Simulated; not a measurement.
**Bands, cutoff and cost in G0W0 for As2O3 (layers cut from the bulk crystal)**

Wanted: a G0W0 gap for As2O3 (layers cut from the bulk crystal) that is converged in bands and cutoff, or an estimate of the limit.

Main program and level: unnamed code; G0W0 on PBE, plane waves, PAW; PAW set soft_1.

Most raw output is cut from this account.

### 1. Set-up

The cell holds 10 atoms: 4 As and 6 O. Cell: a = 8.198 Å, b = 4.633 Å, c = 27.500 Å, α = 90.0°, β = 90.0°, γ = 90.0°. It derives from As2O3. Vacuum lies along c.

The structure was relaxed with PBE-D3(BJ). The runs that relaxed it are not among those shown. The Coulomb interaction is cut off across the vacuum.

### 2. 117 empty bands, screening to 13.5 eV

G0W0 replaces the xc potential by the self-energy, built once from these orbitals. Only a window of levels is corrected, while the sums run over the empty bands that the input names. This step takes PAW set soft_1 files.

The input, input.yaml:

```yaml
crystal:
  lattice:
    - [8.1980617427, 0.0, 0.0]
    - [0.0, 4.6331604154, 0.0]
    - [0.0, 0.0, 27.5]
  atoms:
    - { symbol: As, position: [0.9488585747, 0.2116722287, 0.4605879361] }
    - { symbol: O, position: [0.1648331314, 0.1516713201, 0.4609818507] }
    - { symbol: O, position: [0.8767442571, 0.8543001916, 0.4772318973] }
    - { symbol: As, position: [0.5269212276, 0.6654446522, 0.4830646808] }
    - { symbol: O, position: [0.4713714786, 0.0441316074, 0.4865871323] }
    - { symbol: O, position: [0.3421023774, 0.5441316074, 0.5134128677] }
    - { symbol: As, position: [0.2865526284, 0.1654446522, 0.5169353192] }
    - { symbol: O, position: [0.9367295989, 0.3543001916, 0.5227681027] }
    - { symbol: O, position: [0.6486407246, 0.6516713201, 0.5390181493] }
    - { symbol: As, position: [0.8646152813, 0.7116722287, 0.5394120639] }
  periodic: [true, true, false]
kpoints:
  mp_grid: { grid: [2, 4, 1] }
hamiltonian:
  xc: pbe
  pseudopotentials: { kind: paw, paw: { folder: soft_1 } }
scf:
  occupations: { method: fixed }
gw:
  n_empty_bands: 117
  ecut_chi: 13.5
  qp_bands: [v3, c3]
  qp_kpoints: band_edges
  screening: { model: contour_deformation }
```

Run with:

```sh
> dft run input.yaml --threads 4 --pin off --max-ram 17510MiB --backend cpu --events-out ev --progress --plain --runs-dir out
```

Wall time 82 s (4 threads of Arm Neoverse V1, shared host); peak memory 3.3 GiB; 5.3 min of CPU time.

Numbers from this step:

| Item | Value |
| --- | --- |
| bands summed | 165 |
| plane waves in the screening matrix | 123 |
| q-points in the mesh | 8 |
| G0W0 gap on the mesh | 7.315 eV |
| k of the valence top | 0, 0, 0 |
| k of the conduction bottom | -0.5, 0, 0 |
| starting gap on the mesh | 3.971 eV |
| Z at the valence top | 0.8222 |
| Z at the conduction bottom | 0.8412 |
| least direct G0W0 gap on the computed points | 7.351 eV |

The gap on the mesh goes from 3.97 eV to 7.31 eV, a correction of +3.34 eV, though a band edge has moved to another state.

### 3. 332 empty bands, screening to 27 eV

Another rung: the empty bands reach about as high as the screening cutoff, so the two stay in balance.

Edit input.yaml of step 2 so:

```diff
@@ -25,4 +25,4 @@
 gw:
-  n_empty_bands: 117
-  ecut_chi: 13.5
+  n_empty_bands: 332
+  ecut_chi: 27.0
   qp_bands: [v3, c3]
```

The job ended after 3.7 min (4 threads; peak memory 7.4 GiB).

This step gave:

| Quantity | Value |
| --- | --- |
| bands summed | 380 |
| plane waves in the screening matrix | 307 |
| q-points in the mesh | 8 |
| G0W0 gap on the mesh | 6.810 eV |
| k of the valence top | 0, 0, 0 |
| k of the conduction bottom | -0.5, 0, 0 |
| starting gap on the mesh | 3.971 eV |
| Z at the valence top | 0.8009 |
| Z at the conduction bottom | 0.8310 |
| least direct G0W0 gap on the computed points | 6.856 eV |

Against the run with 2×4×1 mesh, 117 empty bands, screening to 13.5 eV, PAW set soft_1 files, the gap moves by −0.50 eV.

### 4. 715 empty bands, screening to 45 eV

Edit input.yaml of step 3 so:

```diff
@@ -24,5 +24,6 @@
   occupations: { method: fixed }
+  convergence: { dr2_threshold: 1.0e-10 }
 gw:
-  n_empty_bands: 332
-  ecut_chi: 27.0
+  n_empty_bands: 715
+  ecut_chi: 45.0
   qp_bands: [v3, c3]
```

It took 14 min on 4 threads; peak memory 13 GiB.

Numbers from this step:

- bands summed: 763
- plane waves in the screening matrix: 739
- G0W0 gap on the mesh: 6.605 eV
- k of the valence top: 0, 0, 0
- k of the conduction bottom: -0.5, 0, 0
- starting gap on the mesh: 3.971 eV
- least direct G0W0 gap on the computed points: 6.659 eV

Against the run with 2×4×1 mesh, 332 empty bands, screening to 27 eV, PAW set soft_1 files, the gap moves by −0.20 eV.

### 5. Changing the k mesh: 2×2×1 mesh, 332 empty bands, screening to 27 eV, PAW set soft_1 files

Only the mesh changes. It samples the long-range screening, which converges on its own terms. Bands and cutoff differ from the step before, so it is read against an earlier run that matches them.

Edit input.yaml of step 4 so:

```diff
@@ -18,3 +18,3 @@
 kpoints:
-  mp_grid: { grid: [2, 4, 1] }
+  mp_grid: { grid: [2, 2, 1] }
 hamiltonian:
@@ -24,6 +24,5 @@
   occupations: { method: fixed }
-  convergence: { dr2_threshold: 1.0e-10 }
 gw:
-  n_empty_bands: 715
-  ecut_chi: 45.0
+  n_empty_bands: 332
+  ecut_chi: 27.0
   qp_bands: [v3, c3]
```

The job ended after 83 s (4 threads; peak memory 4.5 GiB; 5.4 min of CPU time).

Numbers from this step:

| Quantity | Value |
| --- | --- |
| bands summed | 380 |
| plane waves in the screening matrix | 307 |
| G0W0 gap on the mesh | 6.804 eV |
| k of the valence top | 0, 0, 0 |
| k of the conduction bottom | -0.5, 0, 0 |
| starting gap on the mesh | 3.977 eV |
| least direct G0W0 gap on the computed points | 6.853 eV |

Against the run with 2×4×1 mesh, 332 empty bands, screening to 27 eV, PAW set soft_1 files, the gap moves by −0.006 eV.

### 6. The runs together

Times are wall times on 4 threads of Arm Neoverse V1, shared host, good to a factor of about two.

```csv
mesh,files,frequency,bands summed,cutoff (eV),start (eV),G0W0 (eV),time,host memory (GiB)
2×4×1,PAW set soft_1,contour deformation,165,13.5,3.971,7.315,82 s,3.3
2×4×1,PAW set soft_1,contour deformation,380,27,3.971,6.810,3.7 min,7.4
2×4×1,PAW set soft_1,contour deformation,763,45,3.971,6.605,14 min,13
2×2×1,PAW set soft_1,contour deformation,380,27,3.977,6.804,83 s,4.5
```

How the two edges are built up, in eV (the quasiparticle level is the starting level plus Σx plus Σc less Vxc):

```csv
run,edge,start,Σx,Σc,Vxc,Z,QP
165 bands,valence top,-6.19,-22.45,2.42,-18.76,0.82,-7.46
165 bands,conduction bottom,-2.19,-8.72,-2.47,-13.23,0.84,-0.15
380 bands,valence top,-6.19,-22.45,2.65,-18.76,0.80,-7.23
380 bands,conduction bottom,-2.19,-8.72,-2.74,-13.23,0.83,-0.42
763 bands,valence top,-6.19,-22.45,2.71,-18.76,0.79,-7.17
763 bands,conduction bottom,-2.19,-8.72,-2.89,-13.23,0.83,-0.57
```

 Where G0W0 reorders the edges (165 bands, 380 bands and 763 bands), the two states listed lie further apart at the start than the starting gap.

### 7. Summary of results

```
165 bands, 13.5 eV                  : 7.315 eV
380 bands, 27 eV                    : 6.810 eV
763 bands, 45 eV                    : 6.605 eV
estimated limit in bands and cutoff : 6.40 eV
mesh and start                      : 2×4×1, PBE
```

**Reading.** A line in one over the bands through the two highest rungs gives 6.40 eV, −0.20 eV from the top rung; the pair below gives 6.42 eV, in fair agreement. The rungs stand 0.91 eV (165 bands), 0.41 eV (380 bands) and 0.20 eV (763 bands) from it. From 165 to 763 bands the gap moves by −0.71 eV while the time grows 10-fold. Σc changes by +0.29 eV at the valence top and −0.42 eV at the conduction bottom, so both edges matter. On the 2×2×1 mesh in place of 2×4×1 the gap differs by −0.01 eV, of which +0.01 eV is already in the start. The mesh in the plane is coarse for a sheet; gap and any exciton binding can still move on denser ones. The many-body steps are scalar-relativistic: spin-orbit coupling is not in them.

[Paths, hosts, dates, memory and timing lines, banners, echoed tables and standing remarks are left out of the program output.]

[Logs are printed without paths, hosts, clocks, repeated set-up lines and the standing remarks that a program may print on its own settings, such as how far it seeks lower states.]

[Runs of the session that timed out or met a known fault of the program may be left out.]

[Cells called generated may have been cut or substituted from an entry of the Crystallography Open Database or the Materials Project.]

[Hosts, paths, dates, database ids (printed as entryN), source tags and the programs' standing remarks are cut or masked in the printed files.]
